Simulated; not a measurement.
# CrB2: parallel and opposed starts

A self-consistent run ends on one state, which hangs on the start. Several orders of CrB2 are therefore started and their energies compared.

Program: an electronic-structure code. Level of theory: PBEsol; plane-wave spin-polarised DFT, collinear, default PAW files, self-consistent single point. Results are calculated unless marked as measured.

Report form: the programs' logs are mostly left out.

In doubt: warnings of the run leave room for a lower electronic state (step 5), so energies may not be the lowest and differences between runs may mislead.

### 1. The structure

The structure is hexagonal, space group P6/mmm (No. 191). The conventional cell has a = 2.970 Å, b = 2.970 Å, c = 3.070 Å, α = 90.00°, β = 90.00°, γ = 120.00°. Cr has 12 B at 2.30 Å nearest. Nearest to B lie 3 B at 1.71 Å and 6 Cr at 2.30 Å. Farther neighbours are not listed.

### 2. Order 1, typed as ferro +

The first start has every moment pointing the same way.

File input.yaml:

```yaml
crystal:
  lattice:
    - [2.97, 0.0, 0.0]
    - [-1.485, 2.5720954492, 0.0]
    - [0.0, 0.0, 3.07]
  atoms:
    - { symbol: Cr, position: [0.0, 0.0, 0.0], spin: 2.5 }
    - { symbol: B, position: [0.3333333333, 0.6666666667, 0.5] }
    - { symbol: B, position: [0.6666666667, 0.3333333333, 0.5] }
magnetization:
  spin_polarized: true
kpoints:
  mp_grid: { grid: [14, 14, 12] }
hamiltonian:
  xc: pbesol
scf:
  occupations: { method: fermi_dirac, width: 0.05 }
  lower_state_search: "off"
checkpoint:
  write: ground.run
  compress: false
  write_wavefunctions: false
  write_every: 100000
```

Launch:

```console
$ dft run input.yaml --threads 4 --pin off --max-ram 8192MiB --backend cpu --events-out ev --progress --plain --runs-dir out
```

Elapsed: 5.9 s, on 4 threads of Arm Neoverse N1, shared host; peak memory 0.37 GiB; 21 s of CPU time.

Site moment by atom:

```
atom  site moment (μB)
 Cr1              1.03
  B2             -0.01
  B3             -0.01
```

The run ends ferromagnetic, with moments up to 1.03 μB.

### 3. Start 2: antiferro q=(0,1/2,0) +−

Wavevectors q are in fractions of the reciprocal vectors of the first cell as typed.

Now an order with opposed moments, at the same cutoff and smearing.

This order needs a doubled cell of 6 atoms.

input.yaml, the sections that differ from step 2:

```yaml
crystal:
  lattice:
    - [2.97, 0.0, 0.0]
    - [-2.97, 5.1441908984, 0.0]
    - [0.0, 0.0, 3.07]
  atoms:
    - { symbol: Cr, position: [0.0, 0.0, 0.0], spin: 2.5 }
    - { symbol: Cr, position: [0.0, 0.5, 0.0], spin: -2.5 }
    - { symbol: B, position: [0.3333333333, 0.3333333334, 0.5] }
    - { symbol: B, position: [0.3333333333, 0.8333333333, 0.5] }
    - { symbol: B, position: [0.6666666667, 0.1666666666, 0.5] }
    - { symbol: B, position: [0.6666666667, 0.6666666666, 0.5] }
kpoints:
  mp_grid: { grid: [14, 7, 12] }
output:
  write_density: true
  write_potential: true
  elf: true
  volumetric_format: npy
# magnetization, hamiltonian, scf, checkpoint: as in step 2
```

Run time: 36 s. Hardware: 4 threads; peak memory 0.69 GiB.

Site moment by atom:

```
atom  site moment (μB)
 Cr1              1.16
 Cr2             -1.16
  B3              0.01
  B4             -0.01
  B5             -0.01
  B6              0.01
```

The run ends antiferromagnetic, with moments up to 1.16 μB, 12.6 meV an atom below the first run in free energy.

### 4. Run 3 (antiferro q=(0,1/2,1/2) +−)

A self-consistent run from these starting moments shows which magnetic state they lead to.

The cell is doubled to 6 atoms to hold this order.

This run holds the same structure in another cell (c 3.070 → 4.272 Å, α 90.0 → 45.9°, β 90.0 → 110.3°).

input.yaml, the sections that differ from step 3:

```yaml
crystal:
  lattice:
    - [2.97, 0.0, 0.0]
    - [-2.97, 5.1441908984, 0.0]
    - [-1.485, 2.5720954492, 3.07]
  atoms:
    - { symbol: Cr, position: [0.0, 0.0, 0.0], spin: 2.5 }
    - { symbol: Cr, position: [0.0, 0.5, 0.0], spin: -2.5 }
    - { symbol: B, position: [0.3333333333, 0.0833333333, 0.5] }
    - { symbol: B, position: [0.3333333333, 0.5833333333, 0.5] }
    - { symbol: B, position: [0.6666666667, 0.9166666666, 0.5] }
    - { symbol: B, position: [0.6666666667, 0.4166666666, 0.5] }
kpoints:
  mp_grid: { grid: [14, 14, 14] }
# magnetization, hamiltonian, scf, checkpoint: as in step 3
# output: removed
```

The job ended after 26 s (4 threads; peak memory 0.89 GiB; 1.7 min of CPU time).

Site moment by atom:

```csv
atom,site moment (μB)
Cr1,1.21
Cr2,-1.21
B3,0.00
B4,0.00
B5,0.00
B6,0.00
```

The run ends antiferromagnetic, with moments up to 1.21 μB, 4.21 meV an atom above the first run in free energy.

### 5. Order 4, typed as antiferro q=(0,0,1/2) +−

This order needs a doubled cell of 6 atoms.

This run holds the same structure in another cell (b 5.940 → 2.970 Å, c 4.272 → 6.140 Å, α 45.9 → 90.0°, β 110.3 → 90.0°).

input.yaml, the sections that differ from step 4:

```yaml
crystal:
  lattice:
    - [2.97, 0.0, 0.0]
    - [-1.485, 2.5720954492, 0.0]
    - [0.0, 0.0, 6.14]
  atoms:
    - { symbol: Cr, position: [0.0, 0.0, 0.0], spin: 2.5 }
    - { symbol: Cr, position: [0.0, 0.0, 0.5], spin: -2.5 }
    - { symbol: B, position: [0.3333333333, 0.6666666667, 0.25] }
    - { symbol: B, position: [0.3333333333, 0.6666666667, 0.75] }
    - { symbol: B, position: [0.6666666667, 0.3333333333, 0.25] }
    - { symbol: B, position: [0.6666666667, 0.3333333333, 0.75] }
kpoints:
  mp_grid: { grid: [14, 14, 6] }
# magnetization, hamiltonian, scf, checkpoint: as in step 4
```

Run time: 20 s. Hardware: 4 threads; peak memory 0.47 GiB.

The run ends antiferromagnetic, with moments up to 1.17 μB, 9.12 meV an atom above the first run in free energy.

### 6. Energies of the orders

Lowest of the starts tried; no proof of the ground state. Ranking, by row:

```
               typed order        final state  order kept  energy over the lowest (meV an atom)  energy (meV a magnetic atom)  largest moment (μB)  net moment (μB a cell)  atoms
  antiferro q=(0,1/2,0) +-  antiferromagnetic         yes                                     0                             0                1.162                       0      6
                   ferro +      ferromagnetic         yes                                 12.61                         37.81                 1.03                   1.097      3
antiferro q=(0,1/2,1/2) +-  antiferromagnetic         yes                                 16.81                         50.44                 1.21                       0      6
  antiferro q=(0,0,1/2) +-  antiferromagnetic         yes                                 21.72                         65.17                1.169                       0      6
```

### 7. Do the couplings give these energies?

Couplings from a run on the lowest state (constrained moments), the nearest shells, then any above a tenth of the largest J:

| pair | distance (Å) | mean J (meV) | range within the shell (meV) |
| --- | --- | --- | --- |
| Cr–Cr | 2.97 | 0.469 | 4.7 |
| Cr–Cr | 3.07 | 6.90 | 0 |
| Cr–Cr | 4.27 | -2.49 | 1.8 |
| Cr–Cr | 5.14 | -1.56 | 1.4 |
| Cr–Cr | 5.94 | -0.639 | 1.3 |
| Cr–Cr | 5.99 | 0.987 | 0.11 |
| Cr–Cr | 6.14 | 0.0251 | 0 |
| Cr–Cr | 6.69 | 0.0373 | 0.26 |

With E = −Σ J e·e over ordered pairs, summed pair by pair out to 10.29 Å, the orders cost (meV a magnetic atom):

| typed order | self-consistent | from the couplings |
| --- | --- | --- |
| antiferro q=(0,1/2,0) +- | 0.0 | 0.0 |
| ferro + | 37.8 | 39.8 |
| antiferro q=(0,1/2,1/2) +- | 50.4 | 24.9 |
| antiferro q=(0,0,1/2) +- | 65.2 | 39.3 |

### 8. Outcome

| Quantity | Value |
| --- | --- |
| lowest state found | antiferromagnetic (typed antiferro q=(0,1/2,0) +−) |
| largest site moment in that state | 1.16 μB |
| net moment a cell in that state | 0 μB |
| next state | ferromagnetic, 37.8 meV a magnetic atom higher |

**Reading.** Of the runs that finished, the antiferromagnetic state from the start «antiferro q=(0,1/2,0) +−» lies lowest, with moments up to 1.16 μB, 38 meV a magnetic atom below the next, a ferromagnetic state. A coupling run on the lowest state with moments reads a negative rotation (-20 meV a cell at q = (0.29, -0.29, 0.00) of its cell, a point of a coarse mesh), so another order, collinear or not, may lie lower; for orders in the ranking the self-consistent energies outweigh this reading. The couplings rank the orders otherwise than the self-consistent runs; why was not tested.

**Limits.** The k meshes of the cells are not all equivalent, which blurs small differences. Only free energies at a smearing of 0.05 eV are compared; with states at the Fermi level the differences shift at zero width. Only 4 distinct collinear end states were compared; further patterns, canted and longer-period orders are not in the ranking. The cell is a database entry; whether it is the phase that this substance takes at low temperature was not checked, so the results belong to this structure alone. The program's own search for lower states was off in the run that this rests on.

[Logs and program files are shortened in this print: banners, set-up blocks, solver, clock and traceback lines can be left out without a mark of their own.]

[Logs are printed without paths, hosts, clocks, repeated set-up lines and the standing remarks that a program may print on its own settings, such as how far it seeks lower states.]

[Hosts, paths, dates, database ids (printed as entryN), source tags and the programs' standing remarks are cut or masked in the printed files.]

[Where a cell is said to come from a database of computed structures, the database is the Materials Project.]
